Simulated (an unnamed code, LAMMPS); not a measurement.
# A frame of liquid (Cs,K,Li)F from 1400 K, run at 400 K (82 atoms) in motion

Aim: follow a frame of liquid (Cs,K,Li)F from 1400 K, run at 400 K (82 atoms) for a short time with forces from DFT, then look at structure and electrons in the last frame.

Method: Kohn-Sham DFT, PBE, PAW (set soft_2), plane waves, in the unnamed code.

**1. The structure**

The cell holds 82 atoms: 15 Cs, 8 K, 18 Li and 41 F. Cell: a = 12.956 Å, b = 12.956 Å, c = 12.956 Å, α = 90.0°, β = 90.0°, γ = 90.0°. 82 atoms (15 Cs, 8 K, 18 Li, 41 F) placed at random at 2.45 g/cm³, melted at 1800 K for 10 ps at fixed volume with the Lennard-Jones and Coulomb ion parameters for SPC/E (Joung and Cheatham, J. Phys. Chem. B 112, 9020 (2008)), full charges. Snapshot at the end of a hold of 20 ps at 1400 K and fixed volume.

Limits known from the start: The starting topology of bonds comes from the classical model, and needn't be the one that DFT or experiment would give. The cell was made at 1400 K but the dynamics is set to 400 K: the trajectory isn't one at 1400 K. The ion parameters were fitted for water, not for melts, so the starting structure of this cell may lie well off the real melt's. Sampling is at Γ alone, for a cell whose shortest periodic width is 13 Å. No spin–orbit coupling is included, so levels derived from the heavy atoms are approximate.

**2. How the cell was made**

A classical potential makes the cell.

This step: classical MD, Lennard-Jones and Coulomb ion parameters for SPC/E (Joung and Cheatham, J. Phys. Chem. B 112, 9020 (2008)), full charges (LAMMPS 22 Jul 2025 - Update 4).

Input file in.lmp:

```
# melt-quench of Cs15K8Li18F41
units metal
atom_style charge
boundary p p p
region box block 0 12.9563 0 12.9563 0 12.9563
create_box 4 box
mass 1 132.9055   # Cs
mass 2 39.0983   # K
mass 3 6.9400   # Li
mass 4 18.9984   # F
create_atoms 1 random 15 886784 NULL overlap 2.15 maxtry 2000
create_atoms 2 random 8 886791 NULL overlap 2.15 maxtry 2000
create_atoms 3 random 18 886798 NULL overlap 2.15 maxtry 2000
create_atoms 4 random 41 886805 NULL overlap 2.15 maxtry 2000
pair_style lj/cut/coul/long 9.0
pair_modify mix arithmetic tail yes
pair_coeff 1 1 0.003897 3.6010   # Cs
pair_coeff 2 2 0.018634 2.8384   # K
pair_coeff 3 3 0.014602 1.4094   # Li
pair_coeff 4 4 0.000321 4.0215   # F
set type 1 charge 1
set type 2 charge 1
set type 3 charge 1
set type 4 charge -1
kspace_style pppm 1.0e-4
neigh_modify delay 0 every 1 check yes
thermo_style custom step time temp pe press density
thermo_modify norm yes
timestep 0.002
thermo 100
min_style cg
minimize 1e-4 1e-4 200 2000
reset_timestep 0
velocity all create 1800 886785 mom yes dist gaussian
# [... 14 lines left out ...]
compute msd all msd com yes
thermo 2500
fix md all nvt temp 1400 1400 0.2
run 10000 post no
print "== T1400: mean square displacement over the hold $(c_msd[4]:%.2f) A^2"
unfix md
uncompute msd
write_dump all custom T1400.dump id type xs ys zs modify sort id
```

On the command line:

```bash
$ lmp -in in.lmp -log none -nocite
```

Numbers of over 12 decimals in the logs are rounded to 6 here.

Log:

```text
LAMMPS (22 Jul 2025 - Update 4)
Created orthogonal box = (0 0 0) to (12.9563 12.9563 12.9563)
Created 15 atoms
Created 8 atoms
Created 18 atoms
Created 41 atoms
PPPM initialization ...
  G vector (1/distance) = 0.31054361
  grid = 9 9 9
  estimated relative force accuracy = 7.3941142e-05
   Step          Time           Temp          PotEng         Press         Density
         0   0              0             -0.75199082     151098.43      2.4509887
        88   0.176          0             -4.4833724     -18909.471      2.4509887
88 steps with 82 atoms
Minimization stats:
  Stopping criterion = energy tolerance
  Energy initial, next-to-last, final =
    -0.751990822799713  -4.48297093399482  -4.48337235402393
  Force two-norm initial, final = 86.581493 0.66874126
  Iterations, force evaluations = 88 116
   Step          Time           Temp          PotEng         Press         Density
[... 8 lines left out ...]
      3332   6.664          1972.3162     -4.2058607     -3435.2648      2.4509887
      4165   8.33           1754.6695     -4.2164515      12501.352      2.4509887
      4998   9.996          1810.1183     -4.2237639      2190.1845      2.4509887
      5831   11.662         1722.8637     -4.2616781     -2889.3716      2.4509887
[... 1 line left out ...]
5000 steps with 82 atoms
   Step          Time           Temp          PotEng         Press         Density
[... 5 lines left out ...]
2500 steps with 82 atoms
   Step          Time           Temp          PotEng         Press         Density
[... 2 lines left out ...]
     12500   25             1212.3965     -4.3119553     -650.14568      2.4509887
     15000   30             1333.9103     -4.29031       -5422.3092      2.4509887
     17500   35             1472.746      -4.2966451     -571.74871      2.4509887
     18500   37             1526.1045     -4.2629435      4707.0887      2.4509887
10000 steps with 82 atoms
== T1400: mean square displacement over the hold 65.24 A^2
```

**3. Dynamics started at 400 K**

A Nosé–Hoover thermostat steers the temperature while disturbing the dynamics little. The time step is 1.0 fs.

Input file input.yaml:

```yaml
crystal:
  lattice:
    - [12.9563, 0.0, 0.0]
    - [0.0, 12.9563, 0.0]
    - [0.0, 0.0, 12.9563]
  atoms:
    - { symbol: Cs, position: [0.339, 0.96127, 0.4166] }
    - { symbol: Cs, position: [0.42421, 0.89376, 0.09821] }
    - { symbol: Cs, position: [0.62089, 0.68999, 0.28946] }
    - { symbol: Cs, position: [0.09485, 0.85809, 0.81411] }
    - { symbol: Cs, position: [0.62273, 0.7089, 0.95381] }
    - { symbol: Cs, position: [0.23112, 0.67772, 0.23343] }
    - { symbol: Cs, position: [0.91232, 0.43083, 0.62365] }
    - { symbol: Cs, position: [0.3769, 0.26112, 0.68837] }
    - { symbol: Cs, position: [0.97846, 0.13645, 0.70874] }
    - { symbol: Cs, position: [0.85598, 0.51372, 0.9209] }
    - { symbol: Cs, position: [0.85474, 0.15985, 0.0037] }
    - { symbol: Cs, position: [0.43806, 0.58753, 0.8635] }
    - { symbol: Cs, position: [0.78225, 0.8064, 0.62527] }
    - { symbol: Cs, position: [0.11662, 0.98406, 0.08536] }
    - { symbol: Cs, position: [0.35953, 0.24262, 0.11531] }
    - { symbol: K, position: [0.09158, 0.20292, 0.3588] }
    - { symbol: K, position: [0.44186, 0.89541, 0.76163] }
    - { symbol: K, position: [0.62892, 0.35338, 0.52312] }
    - { symbol: K, position: [0.90593, 0.79825, 0.38436] }
    - { symbol: K, position: [0.79614, 0.51116, 0.31819] }
    - { symbol: K, position: [0.56632, 0.16411, 0.29546] }
    - { symbol: K, position: [0.49389, 0.68332, 0.55194] }
    - { symbol: K, position: [0.1278, 0.4665, 0.26643] }
    - { symbol: Li, position: [0.77953, 0.97963, 0.13763] }
    - { symbol: Li, position: [0.77542, 0.98807, 0.33056] }
    - { symbol: Li, position: [0.88066, 0.16053, 0.47083] }
    - { symbol: Li, position: [0.18796, 0.38305, 0.5848] }
    - { symbol: Li, position: [0.05959, 0.35928, 0.00977] }
    - { symbol: Li, position: [0.5906, 0.96055, 0.42231] }
    - { symbol: Li, position: [0.42366, 0.46691, 0.38269] }
    - { symbol: Li, position: [0.06298, 0.69557, 0.94436] }
    - { symbol: Li, position: [0.20985, 0.66802, 0.55835] }
    - { symbol: Li, position: [0.66255, 0.15084, 0.61422] }
    - { symbol: Li, position: [0.53384, 0.12739, 0.91202] }
    - { symbol: Li, position: [0.96081, 0.62466, 0.17922] }
    - { symbol: Li, position: [0.08267, 0.90172, 0.54148] }
    - { symbol: Li, position: [0.88276, 0.80557, 0.08114] }
    - { symbol: Li, position: [0.19014, 0.58791, 0.74114] }
    - { symbol: Li, position: [0.29951, 0.2806, 0.40985] }
    - { symbol: Li, position: [0.00418, 0.6268, 0.48516] }
    - { symbol: Li, position: [0.59408, 0.33828, 0.97321] }
    - { symbol: F, position: [0.71508, 0.85703, 0.42391] }
    - { symbol: F, position: [0.91664, 0.91479, 0.18664] }
    - { symbol: F, position: [0.02242, 0.73866, 0.07789] }
    - { symbol: F, position: [0.56793, 0.52284, 0.4456] }
    - { symbol: F, position: [0.46186, 0.27775, 0.92368] }
    - { symbol: F, position: [0.74132, 0.82594, 0.05189] }
    - { symbol: F, position: [0.07285, 0.51635, 0.61622] }
    - { symbol: F, position: [0.80766, 0.2202, 0.60997] }
    - { symbol: F, position: [0.58368, 0.70226, 0.7485] }
    - { symbol: F, position: [0.88963, 0.32071, 0.39586] }
    - { symbol: F, position: [0.01801, 0.4876, 0.09974] }
    - { symbol: F, position: [0.40359, 0.03591, 0.93834] }
    - { symbol: F, position: [0.98643, 0.58338, 0.32499] }
    - { symbol: F, position: [0.21903, 0.01557, 0.56624] }
    - { symbol: F, position: [0.50305, 0.87226, 0.51104] }
    - { symbol: F, position: [0.35741, 0.1604, 0.31966] }
    - { symbol: F, position: [0.61279, 0.94845, 0.27172] }
    - { symbol: F, position: [0.83939, 0.62529, 0.51095] }
    - { symbol: F, position: [0.90096, 0.02154, 0.41286] }
    - { symbol: F, position: [0.13617, 0.28604, 0.68731] }
    - { symbol: F, position: [0.95618, 0.88054, 0.67033] }
    - { symbol: F, position: [0.18949, 0.6825, 0.86268] }
    - { symbol: F, position: [0.78599, 0.11268, 0.22034] }
    - { symbol: F, position: [0.43031, 0.67283, 0.05683] }
    - { symbol: F, position: [0.92223, 0.34081, 0.90676] }
    - { symbol: F, position: [0.28821, 0.71241, 0.67476] }
    - { symbol: F, position: [0.08378, 0.74825, 0.5027] }
    - { symbol: F, position: [0.95018, 0.69028, 0.83701] }
    - { symbol: F, position: [0.23825, 0.89352, 0.2284] }
    - { symbol: F, position: [0.96743, 0.9996, 0.95098] }
    - { symbol: F, position: [0.65221, 0.48035, 0.00179] }
    - { symbol: F, position: [0.32958, 0.39229, 0.28785] }
    - { symbol: F, position: [0.09772, 0.26031, 0.12575] }
    - { symbol: F, position: [0.31374, 0.47043, 0.70504] }
    - { symbol: F, position: [0.30993, 0.62664, 0.43425] }
    - { symbol: F, position: [0.53324, 0.12252, 0.70164] }
    - { symbol: F, position: [0.42019, 0.33255, 0.48094] }
    - { symbol: F, position: [0.82062, 0.65594, 0.16324] }
    - { symbol: F, position: [0.61269, 0.17587, 0.03924] }
    - { symbol: F, position: [0.18609, 0.36348, 0.43878] }
    - { symbol: F, position: [0.69426, 0.12328, 0.46124] }
kpoints:
  mp_grid: { grid: [1, 1, 1] }
hamiltonian:
  xc: pbe
scf:
  occupations: { method: fermi_dirac, width: 0.05 }
output:
  forces: true
md:
  timestep: 1.0
  n_steps: 124
  ensemble: nvt_nose_hoover
  temperature: 400
  initial_velocities: maxwell_boltzmann
  seed: 4906
```

On the command line:

```bash
$ dft run input.yaml --threads 4 --pin off --max-ram 8192MiB --backend cpu --events-out ev --progress --plain --runs-dir out
```

Log:

```text
Warning: md: disabling space-group detection — thermal motion breaks the input geometry's symmetry, so no spatial operation reduces the k-mesh or symmetrises the density; time reversal is kept, so that k and −k are solved as one point where they differ and the mesh holds both, and exact exchange and, on two spinor components, a DFT+U term hold to it where the run has them: [...]
Engine: dft, x86_64-unknown-linux-gnu
Pseudopotentials: kind: paw
Pseudopotential: Cs, paw, valence charge 9, recommended cutoff 420 eV (normal), Cs.paw
Pseudopotential: K, paw, valence charge 9, recommended cutoff 420 eV (normal), K.paw
Pseudopotential: Li, paw, valence charge 3, recommended cutoff 420 eV (normal), Li.paw
Pseudopotential: F, paw, valence charge 7, recommended cutoff 420 eV (normal), F.paw
Functional definition: PBE
  parameter kappa = 0.804
  parameter beta = 0.066725
  exchange = pbe_x(kappa = kappa, mu = beta*pi^2/3)
  correlation = pbe_c(beta = beta)
Crystal: 82 atoms, lattice volume = 2174.918 Å³
Basis set: ecut = 420 eV, 42499 PW (Γ), exchange–correlation on 180×180×180 points (8 copies of the dense FFT grid, shifted against one another)
Bands: 356, of which v1, the nominal top of the filled ones, is band 274 counted from 1 (273 counted from 0)
Symmetry: 1 space group operations
k-points: 1
Non-local potential: Cs, projectors of the file, l = 0: 3, l = 1: 2, l = 2: 2, l = 3: 2
Non-local potential: K, projectors of the file, l = 0: 3, l = 1: 2, l = 2: 2
Non-local potential: Li, projectors of the file, l = 0: 3, l = 1: 2, l = 2: 1
Non-local potential: F, projectors of the file, l = 0: 2, l = 1: 2, l = 2: 1
PAW form: soft (Blöchl's): semilocal exchange-correlation on the pseudo side does not see the compensation charge
PAW one-centre angular grid: Cs, 194 points (default); XC on 64 Gauss nodes
PAW one-centre angular grid: K, 110 points (default); XC on 64 Gauss nodes
PAW one-centre angular grid: Li, 110 points (default); XC on 64 Gauss nodes
PAW one-centre angular grid: F, 110 points (default); XC on 64 Gauss nodes
Initial density: superposition of atomic densities (neutral atoms: chi_scale 0, normalization atom), corrected by the library's trained network
Initial wavefunctions: pseudopotential atomic-orbital guess
Functional: x = pbe(κ = 0.804, μ = 0.219515), c = pbe(β = 0.066725)
SCF iter   1: F=—  HF=-134281.477417 eV  |F-HF|=—  |Δ(HF+E_count)|=         —  Δρ=1.61e-3  dr2=1.02e-1  ethr=1.77e-3  ⟨swp⟩=6.0  Hψ=1546  notcnv=0  defer=65
preconditioner: auto → Resta (q_TF=auto, 2.168 Å⁻¹)  ε∞=2.6  [insulator: Δε(μ)=3.627 eV  Ē_g=14.056 eV  σ=0.050 eV  W_gap=1.00  n_scr=364 (ndim 8)  ℏωp=17.7 eV  f_vac=0.284  D(μ)=0.00/eV (n_scr^D=0)  ε∞_Penn≈2.6]
SCF iter   2: F=—  HF=-134281.462882 eV  |F-HF|=—  |Δ(HF+E_count)|=   1.45e-2  Δρ=9.75e-4  dr2=2.77e-2  ethr=1.86e-5  ⟨swp⟩=2.0  Hψ=648  notcnv=0  defer=78
SCF iter   3: F=—  HF=-134281.460666 eV  |F-HF|=—  |Δ(HF+E_count)|=   2.22e-3  Δρ=4.08e-4  dr2=9.97e-3  ethr=5.06e-6  ⟨swp⟩=2.0  Hψ=517  notcnv=0  defer=78
SCF iter   4: F=—  HF=-134281.459435 eV  |F-HF|=—  |Δ(HF+E_count)|=   1.23e-3  Δρ=1.52e-4  dr2=7.03e-4  ethr=1.82e-6  ⟨swp⟩=2.0  Hψ=499  notcnv=0  defer=78
SCF iter   5: F=—  HF=-134281.459435 eV  |F-HF|=—  |Δ(HF+E_count)|=   5.49e-7  Δρ=1.37e-4  dr2=2.83e-4  ethr=1.28e-7  ⟨swp⟩=2.0  Hψ=526  notcnv=0  defer=78
SCF iter   6: F=—  HF=-134281.459385 eV  |F-HF|=—  |Δ(HF+E_count)|=   4.98e-5  Δρ=3.40e-5  dr2=2.21e-5  ethr=5.16e-8  ⟨swp⟩=2.0  Hψ=526  notcnv=0  defer=78
SCF iter   7: F=—  HF=-134281.459624 eV  |F-HF|=—  |Δ(HF+E_count)|=   2.39e-4  Δρ=9.48e-6  dr2=2.01e-6  ethr=4.04e-9  ⟨swp⟩=2.0  Hψ=630  notcnv=0  defer=78
SCF iter   8: F=—  HF=-134281.459624 eV  |F-HF|=—  |Δ(HF+E_count)|=   4.50e-7  Δρ=8.05e-6  dr2=9.66e-7  ethr=3.66e-10  ⟨swp⟩=2.0  Hψ=522  notcnv=0  defer=78
[...]
md step     5: t =     5.00 fs  T =   418.6 K  F+E_penalty+E_count = -134281.65498654 eV  E_kin = 4.383243 eV  conserved = -134277.27175941 eV  (3 SCF iters)
md step     7: t =     7.00 fs  T =   448.6 K  F+E_penalty+E_count = -134281.96929459 eV  E_kin = 4.697045 eV  conserved = -134277.27208143 eV  (3 SCF iters)
md step     9: t =     9.00 fs  T =   489.1 K  F+E_penalty+E_count = -134282.39405156 eV  E_kin = 5.120636 eV  conserved = -134277.27255836 eV  (2 SCF iters)
md step    11: t =    11.00 fs  T =   537.2 K  F+E_penalty+E_count = -134282.90005889 eV  E_kin = 5.624291 eV  conserved = -134277.27318482 eV  (4 SCF iters)
md step    13: t =    13.00 fs  T =   589.3 K  F+E_penalty+E_count = -134283.44990979 eV  E_kin = 6.169898 eV  conserved = -134277.27389981 eV  (3 SCF iters)
md step    15: t =    15.00 fs  T =   641.4 K  F+E_penalty+E_count = -134284.00204515 eV  E_kin = 6.715041 eV  conserved = -134277.27457951 eV  (4 SCF iters)
md step    17: t =    17.00 fs  T =   689.6 K  F+E_penalty+E_count = -134284.51792833 eV  E_kin = 7.220194 eV  conserved = -134277.27509348 eV  (3 SCF iters)
md step    19: t =    19.00 fs  T =   731.4 K  F+E_penalty+E_count = -134284.97086165 eV  E_kin = 7.657670 eV  conserved = -134277.27529961 eV  (3 SCF iters)
md step    21: t =    21.00 fs  T =   765.9 K  F+E_penalty+E_count = -134285.35329946 eV  E_kin = 8.018941 eV  conserved = -134277.27515068 eV  (4 SCF iters)
md step    23: t =    23.00 fs  T =   794.3 K  F+E_penalty+E_count = -134285.67899570 eV  E_kin = 8.316801 eV  conserved = -134277.27472820 eV  (3 SCF iters)
md step    25: t =    25.00 fs  T =   819.5 K  F+E_penalty+E_count = -134285.97767845 eV  E_kin = 8.580003 eV  conserved = -134277.27423476 eV  (3 SCF iters)
[...]
md step   117: t =   117.00 fs  T =   743.8 K  F+E_penalty+E_count = -134289.69517654 eV  E_kin = 7.787969 eV  conserved = -134277.27601070 eV  (3 SCF iters)
md step   119: t =   119.00 fs  T =   727.6 K  F+E_penalty+E_count = -134289.62707450 eV  E_kin = 7.618187 eV  conserved = -134277.27583464 eV  (2 SCF iters)
md step   121: t =   121.00 fs  T =   713.4 K  F+E_penalty+E_count = -134289.57710996 eV  E_kin = 7.469042 eV  conserved = -134277.27560101 eV  (4 SCF iters)
md step   123: t =   123.00 fs  T =   702.6 K  F+E_penalty+E_count = -134289.56127524 eV  E_kin = 7.356188 eV  conserved = -134277.27542729 eV  (3 SCF iters)
md step   124: t =   124.00 fs  T =   698.9 K  F+E_penalty+E_count = -134289.57035644 eV  E_kin = 7.317395 eV  conserved = -134277.27539557 eV  (8 SCF iters)
SCF converged after 8 iterations
Free energy (F): -134289.570356 eV
Harris-Foulkes:  -134289.570356 eV  (|F-HF|=1.88e-8)
Internal energy: -134289.570356 eV  (E = F + TS)
E sigma→0 (E₀):  -134289.570356 eV
Fermi energy:    1.928054 eV
--- Per-component energies (eV) ---
  E_band       = -5558.787665
  E_kinetic    = 13051.779603
  E_local      = -51864.268252  (includes V_loc(G=0)·N_el)
  E_nonlocal   = 2962.985784
  E_hartree    = 20732.790384
  E_xc         = -7200.255972
  E_vxc        = -7706.235881  (∫ρ·V_xc dr)
  E_paw        = -90847.411720  (= ΣΔE_a)
  E_vpaw       = -3468.715777  (= ΣTr[D̂ρ^β])
  E_aug_tail   = 0.084743  (compensation charges beyond the density's cutoff)
  E_ewald      = -21125.274927
  E_smearing   = -0.000000  (= −TS)
  E_closure    = 0.000000  (closes the sum)
  Σ components = -134289.570356   (vs F -134289.570356, Δ=0.00e0)
--- Forces (eV/Å), atoms counted from 1 ---
  atom   1  Cs     0.28034814     0.00483095    -0.23020121
  atom   2  Cs    -0.12933294     0.20470382     0.03931489
  atom   3  Cs     0.00607962    -0.12922802     0.05099044
  atom   4  Cs    -0.15036234    -0.29849385    -0.18159858
  atom   5  Cs    -0.84905850    -0.97128572    -1.21814746
  atom   6  Cs     0.36163189    -0.05222600    -0.21089523
  atom   7  Cs     0.61361022    -0.17897799     0.12376525
  atom   8  Cs    -0.48726600    -0.13272438    -0.24240971
  atom   9  Cs     0.10260680     0.15710365     0.15306073
  atom  10  Cs     0.20341763    -0.46401624     0.36216948
  atom  11  Cs     0.73746658     0.06952409     0.00191842
  atom  12  Cs     0.17527263     0.06332781     0.33625886
  atom  13  Cs    -0.51031495    -0.21841221    -0.14221032
  atom  14  Cs    -0.13326735     0.39383319    -0.22363477
[...]
atom  81  F     -1.38825516    -0.27758249     0.60433960
  atom  82  F     -1.25213223     0.87138295     0.60627282
  max |Σ_I F_I| component: 1.05e-4 eV/Å
--- MD trajectory: 124 steps, t = 0.0 → 124.0 fs ---
  final state: T = 698.9 K   F+E_penalty+E_count = -134289.57035644 eV   E_kin = 7.317395 eV
  conserved energy: peak-to-peak 6.478e-3 eV (7.901e-5 eV/atom) over 124.0 fs
```

The job ended after 6.4 min (4 threads of AMD EPYC 9R45, shared host; peak memory 2.8 GiB; 24 min of CPU time).

The program notes that it switched symmetry off.

Rows from the run:

```tsv
time (fs)	T (K)	potential (meV/atom)	conserved (meV/atom)
0.0	400	0.0	0.00
8.0	468	-8.7	-0.01
17.0	690	-37.3	-0.04
25.0	819	-55.1	-0.03
33.0	923	-71.2	-0.05
41.0	939	-78.3	-0.05
50.0	848	-73.3	-0.03
58.0	829	-76.3	-0.05
66.0	802	-77.5	-0.05
74.0	829	-85.1	-0.04
83.0	878	-96.4	-0.07
91.0	803	-91.5	-0.03
99.0	813	-97.5	-0.05
107.0	817	-103.2	-0.06
116.0	752	-100.9	-0.05
124.0	699	-98.9	-0.05
```

Mean square displacement from the first frame to the last: Cs 0.13 Å², K 0.52 Å², Li 0.44 Å², F 0.64 Å².

Mean square displacement against time lag:

```tsv
time lag (fs)	Cs (Å²)	F (Å²)	K (Å²)	Li (Å²)
1.0	1.2e-5	1.0e-4	5.0e-5	3.5e-4
3.0	1.1e-4	9.0e-4	4.6e-4	0.00315
6.0	4.4e-4	0.00362	0.00183	0.0126
11.0	0.00150	0.0122	0.00622	0.0412
13.0	0.00209	0.0169	0.00872	0.0566
16.0	0.00318	0.0255	0.0133	0.0829
18.0	0.00403	0.0321	0.0168	0.102
21.0	0.00550	0.0433	0.0230	0.132
26.0	0.00845	0.0649	0.0353	0.184
28.0	0.00980	0.0746	0.0410	0.203
31.0	0.0120	0.0899	0.0502	0.232
34.0	0.0144	0.106	0.0604	0.258
36.0	0.0162	0.117	0.0676	0.273
41.0	0.0209	0.147	0.0874	0.307
44.0	0.0240	0.165	0.100	0.322
46.0	0.0262	0.177	0.109	0.331
49.0	0.0296	0.196	0.123	0.342
51.0	0.0320	0.208	0.133	0.347
56.0	0.0383	0.239	0.159	0.355
59.0	0.0423	0.258	0.175	0.358
62.0	0.0465	0.276	0.192	0.359
```

Over the second half of 124 fs the temperature averages 807 K with swings of 45 K r.m.s. The conserved energy stays within 0.079 meV/atom, peak to peak. From first frame to last F has the largest mean square displacement, 0.64 Å² at the end; the farthest move is 1.37 Å. The mean temperature of 807 K lies well off the 400 K of the input, so the thermostat hasn't yet brought the run to equilibrium. The run spans 0.12 ps, too short for its means to be equilibrium values.

[end of part 1 of 2]

[Logs are printed without paths, hosts, clocks, repeated set-up lines and the standing remarks that a program may print on its own settings, such as how far it seeks lower states.]

[Hosts, paths, dates, database ids (printed as entryN), source tags and the programs' standing remarks are cut or masked in the printed files.]
